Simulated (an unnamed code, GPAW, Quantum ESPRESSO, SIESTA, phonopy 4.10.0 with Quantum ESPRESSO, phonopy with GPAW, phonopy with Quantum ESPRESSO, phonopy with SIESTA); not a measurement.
**TiO2 (Rutile): zone-centre modes from displaced atoms**

Wanted: relaxed cell and Γ modes of TiO2 (Rutile), from more than one program.

Main program and level: Quantum ESPRESSO 7.5; DFT LDA, scalar-relativistic, plane waves, JTH PAW pseudopotentials (first level).

## (1) The structure

It takes space group P4_2/mnm (No. 136, tetragonal). Conventional cell: a = 4.592 Å, b = 4.592 Å, c = 2.957 Å, α = 90.00°, β = 90.00°, γ = 90.00°. Nearest to Ti lie 6 O at 1.95 to 1.98 Å. Nearest to O lie 3 Ti at 1.95 to 1.98 Å. Farther neighbours and most contacts between anions are not listed.

## (2) A probe with smearing

A cheap run with smearing and empty bands tells whether the crystal has a gap, which sets the smearing width and the k meshes later on.

This step: DFT LDA, scalar-relativistic, plane waves, PAW; PAW set soft_1 (unnamed code).

File input.yaml:

```yaml
crystal:
  lattice:
    - [4.5922, 0.0, 0.0]
    - [0.0, 4.5922, 0.0]
    - [0.0, 0.0, 2.9574]
  atoms:
    - { symbol: Ti, position: [0.0, 0.0, 0.0] }
    - { symbol: Ti, position: [0.5, 0.5, 0.5] }
    - { symbol: O, position: [0.30496, 0.30496, 0.0] }
    - { symbol: O, position: [0.19504, 0.80496, 0.5] }
    - { symbol: O, position: [0.69504, 0.69504, 0.0] }
    - { symbol: O, position: [0.80496, 0.19504, 0.5] }
kpoints:
  mp_grid: { grid: [4, 4, 6] }
hamiltonian:
  xc: lda
  pseudopotentials: { kind: paw, paw: { folder: soft_1 }, xc_functional: pbe }
scf:
  occupations: { method: gaussian, width: 0.1 }
output:
  forces: true
  stress: true
  eigenvalues: true
```

The run is started by

```
$ dft run input.yaml --threads 4 --pin off --max-ram 9216MiB --backend cpu --events-out ev --progress --plain --runs-dir out
```

Numbers of over 12 decimals in the logs are rounded to 6 here.

The log of the run:

```text
Engine: dft, x86_64-unknown-linux-gnu
Pseudopotentials: kind: paw
Pseudopotential: Ti, paw, valence charge 12, recommended cutoff 420 eV (normal), soft_1/Ti.paw
Pseudopotential: O, paw, valence charge 6, recommended cutoff 420 eV (normal), soft_1/O.paw
Functional definition: SPW92
  exchange = slater_x
  correlation = pw_c
Crystal: 6 atoms, lattice volume = 62.367 Å³
Basis set: ecut = 420 eV, 1217 PW (Γ)
Bands: 30, of which v1, the nominal top of the filled ones, is band 24 counted from 1 (23 counted from 0)
Symmetry: 16 space group operations
Space group: P42/mnm (ITA 136), of the structure as read, at distance tolerance 4.0e-5 Å
k-points: 24 of 96
Non-local potential: Ti, projectors of the file, l = 0: 3, l = 1: 2, l = 2: 3, l = 3: 1
Non-local potential: O, projectors of the file, l = 0: 2, l = 1: 2, l = 2: 1
PAW form: soft (Blöchl's): semilocal exchange-correlation on the pseudo side does not see the compensation charge
[...]
atom   1  Ti     0.00000000    -0.00000000     0.00000000
  atom   2  Ti     0.00000000     0.00000000     0.00000000
  atom   3  O      0.02013547     0.02013547     0.00000000
  atom   4  O     -0.02013547     0.02013547     0.00000000
  atom   5  O     -0.02013547    -0.02013547     0.00000000
  atom   6  O      0.02013547    -0.02013547     0.00000000
  max |Σ_I F_I| component: 3.47e-18 eV/Å
--- Stress (GPa, compression-positive) ---
       -6.805221       0.000000       0.000000
        0.000000      -6.805221       0.000000
        0.000000       0.000000      -9.925673
  P = ⅓ Tr σ = -7.8454 GPa (-78.454 kbar)
--- Band table (eV; the first three rows and the last of 24) ---
  k-point 0: bands = [... 20 lower, 8.0072, 8.2588, 8.2588, 8.6961, 10.5122, 10.8013, 11.0578, 11.1490, ... 2 higher]
  k-point 1: bands = [... 20 lower, 6.9902, 7.7220, 7.7220, 8.5349, 10.9017, 11.0375, 11.0974, 11.4956, ... 2 higher]
  k-point 2: bands = [... 20 lower, 6.6461, 7.1141, 7.1141, 7.6880, 10.9988, 11.3770, 11.8063, 12.0932, ... 2 higher]
  k-point 23: bands = [... 20 lower, 7.3989, 7.3989, 8.0241, 8.0241, 11.2422, 11.2422, 11.8667, 11.8667, ... 2 higher]
[key lines of the parts left out:]
SCF converged after 8 iterations
Free energy (F): -7130.365990 eV
Fermi energy:    9.604019 eV
```

Wall time 7.5 s (4 threads of Intel Xeon at 2.70GHz, shared host); peak memory 0.38 GiB; 2.6 s of CPU time.

Numbers from this step:

| Property | Result |
| --- | --- |
| pressure | -7.845 GPa |
| gap on the k-mesh | 1.816 eV |
| volume per atom | 10.39 Å³ |

A gap of 1.8 eV opens on this mesh, so the crystal is taken as an insulator; the start stands at -7.8 GPa.

## (3) The level's own cell, Quantum ESPRESSO LDA

A level has its own equilibrium cell, which is sought here; levels that aren't relaxed below take the first one's cell. Plane waves with JTH PAW potentials: the basis doesn't move with the atoms and converges with the cutoff.

This step: DFT LDA, scalar-relativistic, plane waves, JTH PAW pseudopotentials (Quantum ESPRESSO 7.5).

File relax.py:

```python
import os
import numpy as np
from ase.io import read, write
from ase.calculators.espresso import Espresso, EspressoProfile
from ase.constraints import FixSymmetry
from ase.optimize import BFGS
from ase.filters import FrechetCellFilter

def calculator(label):
    return Espresso(profile=EspressoProfile(command='mpirun -n 4 pw.x -nk 4', pseudo_dir=os.path.abspath('pseudo')), directory=label,
                    pseudopotentials={'Ti': 'Ti.upf', 'O': 'O.upf'}, kpts=(6, 6, 8),
                    input_data=dict(ecutwfc=68.0, ecutrho=340.0, occupations='smearing', smearing='gaussian', degauss=0.002, conv_thr=1e-10,
                                    mixing_beta=0.7, electron_maxstep=200, tprnfor=True, tstress=True, disk_io='none'))

atoms = read('POSCAR')
atoms.set_constraint(FixSymmetry(atoms, symprec=1e-3))
atoms.calc = calculator('relax')
opt = BFGS(FrechetCellFilter(atoms), trajectory='relax.traj')
if not opt.run(fmax=0.002, steps=80):
    raise RuntimeError('relaxation not converged')
print('cell', atoms.cell.cellpar().round(4), 'volume per atom', round(atoms.get_volume() / len(atoms), 4))
```

File POSCAR:

```
Ti O 
 1.0000000000000000
     4.5922000000000001    0.0000000000000000    0.0000000000000000
     0.0000000000000000    4.5922000000000001    0.0000000000000000
     0.0000000000000000    0.0000000000000000    2.9573999999999998
 Ti  O  
   2   4
Direct
  0.0000000000000000  0.0000000000000000  0.0000000000000000
  0.5000000000000000  0.5000000000000000  0.5000000000000000
  0.3049600000000000  0.3049600000000000  0.0000000000000000
  0.1950400000000000  0.8049600000000000  0.5000000000000000
  0.6950400000000000  0.6950400000000000  0.0000000000000000
  0.8049600000000000  0.1950400000000000  0.5000000000000000
```

The run is started by

```
$ python relax.py
```

The log of the run:

```text
[banners, grids, parts of the stress and lines that vanish by symmetry left out]
[clock times left out]
Step          Energy          fmax
BFGS:    0    -7125.844735        0.621907
BFGS:    1    -7125.854784        0.549140
BFGS:    2    -7125.889138        0.143982
BFGS:    3    -7125.890111        0.100918
[...]
BFGS:    8    -7125.891022        0.002191
BFGS:    9    -7125.891014        0.000739
cell [ 4.548  4.548  2.92  90.    90.    90.   ] volume per atom 10.0664
```

Step by step:

```csv
step,energy less that of the first step (eV),largest force (eV/Å),volume (Å³)
1,0.0000,0.0222,62.37
2,-0.0100,0.0018,62.14
3,-0.0444,0.1453,60.47
4,-0.0454,0.1018,60.47
5,-0.0463,0.0005,60.41
6,-0.0463,0.0002,60.41
7,-0.0463,0.0028,60.41
8,-0.0463,0.0026,60.41
9,-0.0463,0.0012,60.40
10,-0.0463,0.0001,60.40
```

```csv
"conventional cell, symmetrised",before,after,change
a (Å),4.592,4.548,-1.0 %
b (Å),4.592,4.548,-1.0 %
c (Å),2.957,2.920,-1.3 %
volume (Å³/atom),10.39,10.07,-3.2 %
```

Final coordinates:

```
CELL_PARAMETERS angstrom
4.54798 0.00000 0.00000
0.00000 4.54798 0.00000
0.00000 0.00000 2.92004
ATOMIC_POSITIONS crystal
Ti 0.00000 0.00000 0.00000
Ti 0.50000 0.50000 0.50000
O 0.30392 0.30392 0.00000
O 0.19608 0.80392 0.50000
O 0.69608 0.69608 0.00000
O 0.80392 0.19608 0.50000
```

Worked out from the results:

```yaml
volume_per_atom: 10.07 Å³
```

The cutoff is raised for this step, since the stress converges more slowly than the forces and a low one would shrink the cell.

## (4) Displaced cells, Quantum ESPRESSO LDA (own cell)

At the zone centre all cells move alike, so single atoms of the unit cell are moved, by 0.02 Å along the few directions that symmetry leaves unlike.

File forces.py:

```python
import os
import numpy as np
from ase.io import read, write
from ase.calculators.espresso import Espresso, EspressoProfile
from glob import glob

def calculator(label):
    return Espresso(profile=EspressoProfile(command='mpirun -n 4 pw.x -nk 4', pseudo_dir=os.path.abspath('pseudo')), directory=label,
                    pseudopotentials={'Ti': 'Ti.upf', 'O': 'O.upf'}, kpts=(6, 6, 8),
                    input_data=dict(ecutwfc=50.0, ecutrho=250.0, occupations='smearing', smearing='gaussian', degauss=0.002, conv_thr=1e-10,
                                    mixing_beta=0.7, electron_maxstep=200, tprnfor=True, tstress=False, disk_io='none'))

forces = []
for name in sorted(glob('POSCAR-*')):
    atoms = read(name, format='vasp')
    atoms.calc = calculator(name.replace('POSCAR', 'disp'))
    forces.append(atoms.get_forces())
    print(name, 'energy', round(atoms.get_potential_energy(), 6), 'eV  largest force', round(float(abs(forces[-1]).max()), 5), 'eV/A', flush=True)
np.save('forces.npy', np.array(forces))
```

File POSCAR:

```
Ti O 
 1.0000000000000000
     4.5479751000000004    0.0000000000000000    0.0000000000000000
     0.0000000000000000    4.5479751000000004    0.0000000000000000
     0.0000000000000000    0.0000000000000000    2.9200385999999994
 Ti  O  
   2   4
Direct
  0.0000000000000000  0.0000000000000000  0.0000000000000000
  0.5000000000000000  0.5000000000000000  0.5000000000000000
  0.3039245000000000  0.3039245000000000  0.0000000000000000
  0.1960755000000000  0.8039245000000000  0.5000000000000000
  0.6960755000000000  0.6960755000000000  0.0000000000000000
  0.8039245000000000  0.1960755000000000  0.5000000000000000
```

File displace.py:

```python
import phonopy
from phonopy.interface.calculator import read_crystal_structure, write_supercells_with_displacements

cell, info = read_crystal_structure('POSCAR', interface_mode='vasp')
ph = phonopy.Phonopy(cell, supercell_matrix=[1, 1, 1], primitive_matrix='P')
ph.generate_displacements(distance=0.02)
write_supercells_with_displacements('vasp', ph.supercell, ph.supercells_with_displacements)
ph.save('phonopy_disp.yaml')
print(len(ph.supercells_with_displacements), 'displaced supercells of', len(ph.supercell), 'atoms')
```

The run is started by

```
$ python displace.py
$ python forces.py
```

The log of the run:

```text
POSCAR-001 energy -7125.785672 eV  largest force 0.28645 eV/A
POSCAR-002 energy -7125.785916 eV  largest force 0.20593 eV/A
POSCAR-003 energy -7125.785981 eV  largest force 0.20308 eV/A
```

The largest force components lie between 0.20 and 0.29 eV/Å. The forces are taken at 50 Ry, well under the cutoff of the relaxation, so they carry a larger basis error.

## (5) From forces to phonons, Quantum ESPRESSO LDA (own cell)

Forces over shifts give the constants, symmetry fills in the rest, and the drift of the forces is removed so that the acoustic modes vanish at Γ.

File phonons.py:

```python
import numpy as np
import phonopy

ph = phonopy.load('phonopy_disp.yaml', produce_fc=False, is_nac=False)
f = np.load('forces.npy')
ph.forces = f - f.mean(axis=1, keepdims=True)
ph.produce_force_constants()
ph.symmetrize_force_constants()
ph.run_qpoints([[0, 0, 0]])
print('THz', np.round(ph.qpoints.frequencies[0], 3))
ph.set_irreps([0, 0, 0], degeneracy_tolerance=0.05)
ph.show_irreps()
```

The run is started by

```
$ python phonons.py
```

The log of the run:

```text
THz [-0.     0.     0.     3.06   3.989  4.06   4.116  4.116 11.455 11.455
 11.755 12.545 13.914 13.914 14.583 14.583 18.32  24.526]

-------------------------------
  Irreducible representations
-------------------------------
q-point: [0. 0. 0.]
Point group: 4/mmm
Point group at q-point: 4/mmm

Original rotation matrices:

     1         2         3         4         5         6
 --------  --------  --------  --------  --------  --------
  1  0  0  -1  0  0   0 -1  0   0  1  0  -1  0  0   1  0  0
  0  1  0   0 -1  0   1  0  0  -1  0  0   0 -1  0   0  1  0
  0  0  1   0  0 -1   0  0  1   0  0 -1   0  0  1   0  0 -1

     7         8         9        10        11        12
 --------  --------  --------  --------  --------  --------
  0  1  0   0 -1  0   1  0  0  -1  0  0   0 -1  0   0  1  0
 -1  0  0   1  0  0   0 -1  0   0  1  0  -1  0  0   1  0  0
  0  0  1   0  0 -1   0  0 -1   0  0  1   0  0 -1   0  0  1

    13        14        15        16
 --------  --------  --------  --------
 -1  0  0   1  0  0   0  1  0   0 -1  0
  0  1  0   0 -1  0   1  0  0  -1  0  0
  0  0 -1   0  0  1   0  0 -1   0  0  1

Transformation matrix:

 1.000  0.000  0.000
 0.000  1.000  0.000
 0.000  0.000  1.000

Rotation matrices after transformation matrix:

     E         i        C4        S4        C2        sgh
 --------  --------  --------  --------  --------  --------
  1  0  0  -1  0  0   0 -1  0   0  1  0  -1  0  0   1  0  0
  0  1  0   0 -1  0   1  0  0  -1  0  0   0 -1  0   0  1  0
  0  0  1   0  0 -1   0  0  1   0  0 -1   0  0  1   0  0 -1

    C4        S4        C2'       sgv      C2''       sgd
 --------  --------  --------  --------  --------  --------
  0  1  0   0 -1  0   1  0  0  -1  0  0   0 -1  0   0  1  0
 -1  0  0   1  0  0   0 -1  0   0  1  0  -1  0  0   1  0  0
  0  0  1   0  0 -1   0  0 -1   0  0  1   0  0 -1   0  0  1

    C2'       sgv      C2''       sgd
 --------  --------  --------  --------
 -1  0  0   1  0  0   0  1  0   0 -1  0
  0  1  0   0 -1  0   1  0  0  -1  0  0
  0  0 -1   0  0  1   0  0 -1   0  0  1

Character table:

  1 (  -0.000): Not found. Try adjusting tolerance value in IRREPS.
    ( 3,   0.0) ( 3, 180.0) ( 1,   0.0) ( 1, 180.0) ( 1, 180.0) ( 1,   0.0)
    ( 1,   0.0) ( 1, 180.0) ( 1, 180.0) ( 1,   0.0) ( 1, 180.0) ( 1,   0.0)
    ( 1, 180.0) ( 1,   0.0) ( 1, 180.0) ( 1,   0.0)

  4 (   3.060): B1u
    ( 1,   0.0) ( 1, 180.0) ( 1, 180.0) ( 1,   0.0) ( 1,   0.0) ( 1, 180.0)
    ( 1, 180.0) ( 1,   0.0) ( 1,   0.0) ( 1, 180.0) ( 1, 180.0) ( 1,   0.0)
    ( 1,   0.0) ( 1, 180.0) ( 1, 180.0) ( 1,   0.0)

  5 (   3.989): A2u
    ( 1,   0.0) ( 1, 180.0) ( 1,   0.0) ( 1, 180.0) ( 1,   0.0) ( 1, 180.0)
    ( 1,   0.0) ( 1, 180.0) ( 1, 180.0) ( 1,   0.0) ( 1, 180.0) ( 1,   0.0)
    ( 1, 180.0) ( 1,   0.0) ( 1, 180.0) ( 1,   0.0)

  6 (   4.060): B1g
    ( 1,   0.0) ( 1,   0.0) ( 1, 180.0) ( 1, 180.0) ( 1,   0.0) ( 1,   0.0)
    ( 1, 180.0) ( 1, 180.0) ( 1,   0.0) ( 1,   0.0) ( 1, 180.0) ( 1, 180.0)
    ( 1,   0.0) ( 1,   0.0) ( 1, 180.0) ( 1, 180.0)

  7 (   4.116): Eu
    ( 2,   0.0) ( 2, 180.0) ( 0,   0.0) ( 0,   0.0) ( 2, 180.0) ( 2,   0.0)
    ( 0,   0.0) ( 0,   0.0) ( 0,   0.0) ( 0,   0.0) ( 0,   0.0) ( 0,   0.0)
    ( 0,   0.0) ( 0,   0.0) ( 0,   0.0) ( 0,   0.0)

  9 (  11.455): Eu
    ( 2,   0.0) ( 2, 180.0) ( 0,   0.0) ( 0,   0.0) ( 2, 180.0) ( 2,   0.0)
    ( 0,   0.0) ( 0,   0.0) ( 0,   0.0) ( 0,   0.0) ( 0,   0.0) ( 0,   0.0)
    ( 0,   0.0) ( 0,   0.0) ( 0,   0.0) ( 0,   0.0)

 11 (  11.755): B1u
    ( 1,   0.0) ( 1, 180.0) ( 1, 180.0) ( 1,   0.0) ( 1,   0.0) ( 1, 180.0)
    ( 1, 180.0) ( 1,   0.0) ( 1,   0.0) ( 1, 180.0) ( 1, 180.0) ( 1,   0.0)
    ( 1,   0.0) ( 1, 180.0) ( 1, 180.0) ( 1,   0.0)

 12 (  12.545): A2g
    ( 1,   0.0) ( 1,   0.0) ( 1,   0.0) ( 1,   0.0) ( 1,   0.0) ( 1,   0.0)
    ( 1,   0.0) ( 1,   0.0) ( 1, 180.0) ( 1, 180.0) ( 1, 180.0) ( 1, 180.0)
    ( 1, 180.0) ( 1, 180.0) ( 1, 180.0) ( 1, 180.0)

 13 (  13.914): Eg
    ( 2,   0.0) ( 2,   0.0) ( 0,   0.0) ( 0,   0.0) ( 2, 180.0) ( 2, 180.0)
    ( 0,   0.0) ( 0,   0.0) ( 0,   0.0) ( 0,   0.0) ( 0,   0.0) ( 0,   0.0)
    ( 0,   0.0) ( 0,   0.0) ( 0,   0.0) ( 0,   0.0)

 15 (  14.583): Eu
    ( 2,   0.0) ( 2, 180.0) ( 0,   0.0) ( 0,   0.0) ( 2, 180.0) ( 2,   0.0)
    ( 0,   0.0) ( 0,   0.0) ( 0,   0.0) ( 0,   0.0) ( 0,   0.0) ( 0,   0.0)
    ( 0,   0.0) ( 0,   0.0) ( 0,   0.0) ( 0,   0.0)

 17 (  18.320): A1g
    ( 1,   0.0) ( 1,   0.0) ( 1,   0.0) ( 1,   0.0) ( 1,   0.0) ( 1,   0.0)
    ( 1,   0.0) ( 1,   0.0) ( 1,   0.0) ( 1,   0.0) ( 1,   0.0) ( 1,   0.0)
    ( 1,   0.0) ( 1,   0.0) ( 1,   0.0) ( 1,   0.0)

 18 (  24.526): B2g
    ( 1,   0.0) ( 1,   0.0) ( 1, 180.0) ( 1, 180.0) ( 1,   0.0) ( 1,   0.0)
    ( 1, 180.0) ( 1, 180.0) ( 1, 180.0) ( 1, 180.0) ( 1,   0.0) ( 1,   0.0)
    ( 1, 180.0) ( 1, 180.0) ( 1,   0.0) ( 1,   0.0)
```

Numbers from this step:

| Item | Value |
| --- | --- |
| highest optical zone-centre mode (no LO-TO term) | 818.1 cm⁻¹ |
| lowest optical zone-centre mode | 102.1 cm⁻¹ |

No LO-TO term; unit eigenvectors of the mass-weighted matrix. Modes at Γ, with each element's share of the kinetic energy:

```csv
mode,frequency (cm⁻¹),Ti %,O %
1,0.0,60,40
2,0.0,60,40
3,0.0,60,40
4,102.1,99,1
5,133.1,40,60
6,135.4,0,100
7,137.3,43,57
8,137.3,43,57
9,382.1,50,50
10,382.1,50,50
11,392.1,1,99
12,418.5,0,100
13,464.1,0,100
14,464.1,0,100
15,486.4,47,53
16,486.4,47,53
17,611.1,0,100
18,818.1,0,100
```

Displacements in mode 4 (102.1 cm⁻¹), the largest set to 1:
```
Ti1  0.00  0.00 -1.00
Ti2  0.00  0.00  1.00
O3   0.00  0.00  0.13
O4   0.00  0.00 -0.13
O5   0.00  0.00  0.13
O6   0.00  0.00 -0.13
```

Displacements in mode 12 (418.5 cm⁻¹), the largest set to 1:
```
Ti1  0.00  0.00  0.00
Ti2  0.00  0.00  0.00
O3   1.00 -1.00  0.00
O4   1.00  1.00  0.00
O5  -1.00  1.00  0.00
O6  -1.00 -1.00  0.00
```

The lowest optical mode at Γ lies at 102 cm⁻¹.

## (6) The level's own cell, GPAW LDA

A level has its own equilibrium cell, which is sought here; levels that aren't relaxed below take the first one's cell. Plane waves don't move with the atoms and converge with the cutoff; the PAW setups add fixed atomic parts.

This step: DFT LDA, scalar-relativistic, plane waves, GPAW PAW setups (GPAW 26.7.0).

File relax.py:

```python
import os
import numpy as np
from ase.io import read, write
from gpaw import GPAW, PW, FermiDirac
from ase.constraints import FixSymmetry
from ase.optimize import BFGS
from ase.filters import FrechetCellFilter

def calculator(label):
    return GPAW(mode=PW(850), xc='LDA', kpts={'size': (6, 6, 8), 'gamma': True}, occupations=FermiDirac(0.01),
                convergence={'forces': 1e-4, 'density': 1e-7}, maxiter=200, txt=label + '.txt')

atoms = read('POSCAR')
atoms.set_constraint(FixSymmetry(atoms, symprec=1e-3))
atoms.calc = calculator('relax')
opt = BFGS(FrechetCellFilter(atoms), trajectory='relax.traj')
if not opt.run(fmax=0.002, steps=80):
    raise RuntimeError('relaxation not converged')
print('cell', atoms.cell.cellpar().round(4), 'volume per atom', round(atoms.get_volume() / len(atoms), 4))
```

POSCAR is that of step 4.

The run is started by

```
$ mpirun -n 4 gpaw python relax.py
```

The log of the run:

```text
[clock times left out]
Step          Energy          fmax
BFGS:    0      -57.610221        0.086239
BFGS:    1      -57.610503        0.073651
BFGS:    2      -57.611409        0.028197
BFGS:    3      -57.611486        0.023336
BFGS:    4      -57.611571        0.007122
BFGS:    5      -57.611571        0.005492
BFGS:    6      -57.611571        0.004043
BFGS:    7      -57.611569        0.003105
BFGS:    8      -57.611569        0.002888
BFGS:    9      -57.611570        0.001523
cell [ 4.5556  4.5556  2.9239 90.     90.     90.    ] volume per atom 10.1135
cell [ 4.5556  4.5556  2.9239 90.     90.     90.    ] volume per atom 10.1135
cell [ 4.5556  4.5556  2.9239 90.     90.     90.    ] volume per atom 10.1135
cell [ 4.5556  4.5556  2.9239 90.     90.     90.    ] volume per atom 10.1135
```

Relaxation path:

```csv
step,energy less that of the first step (eV),largest force (eV/Å),volume (Å³)
1,0.0000,0.0204,60.40
2,-0.0003,0.0111,60.43
3,-0.0012,0.0282,60.62
4,-0.0013,0.0233,60.64
5,-0.0013,0.0023,60.68
6,-0.0013,0.0002,60.68
7,-0.0013,0.0015,60.68
8,-0.0013,0.0027,60.68
9,-0.0013,0.0029,60.68
10,-0.0013,0.0015,60.68
```

```csv
"conventional cell, symmetrised",before,after,change
a (Å),4.548,4.556,+0.2 %
b (Å),4.548,4.556,+0.2 %
c (Å),2.920,2.924,+0.1 %
volume (Å³/atom),10.07,10.11,+0.5 %
```

The relaxed structure:

```cif
data_structure
_symmetry_space_group_name_H-M 'P 1'
_symmetry_Int_Tables_number 1
_cell_length_a 4.5556
_cell_length_b 4.5556
_cell_length_c 2.9239
_cell_angle_alpha 90.000
_cell_angle_beta 90.000
_cell_angle_gamma 90.000
_cell_volume 60.68
loop_
_atom_site_label
_atom_site_type_symbol
_atom_site_fract_x
_atom_site_fract_y
_atom_site_fract_z
_atom_site_occupancy
Ti1 Ti 0.00000 0.00000 0.00000 1
Ti2 Ti 0.50000 0.50000 0.50000 1
O3 O 0.30395 0.30395 0.00000 1
O4 O 0.19605 0.80395 0.50000 1
O5 O 0.69605 0.69605 0.00000 1
O6 O 0.80395 0.19605 0.50000 1
```

Numbers from this step:

* volume per atom: 10.11 Å³

Its volume is 0.5 % above that of the first level. The cutoff is raised for this step, since the stress converges more slowly than the forces and a low one would shrink the cell.

(Part 1 of 3 ends here.)

[Host names and launcher messages were left out of these logs when they were recorded.]

[Logs are printed without paths, hosts, clocks, repeated set-up lines and the standing remarks that a program may print on its own settings, such as how far it seeks lower states.]

[Hosts, paths, dates, database ids (printed as entryN), source tags and the programs' standing remarks are cut or masked in the printed files.]
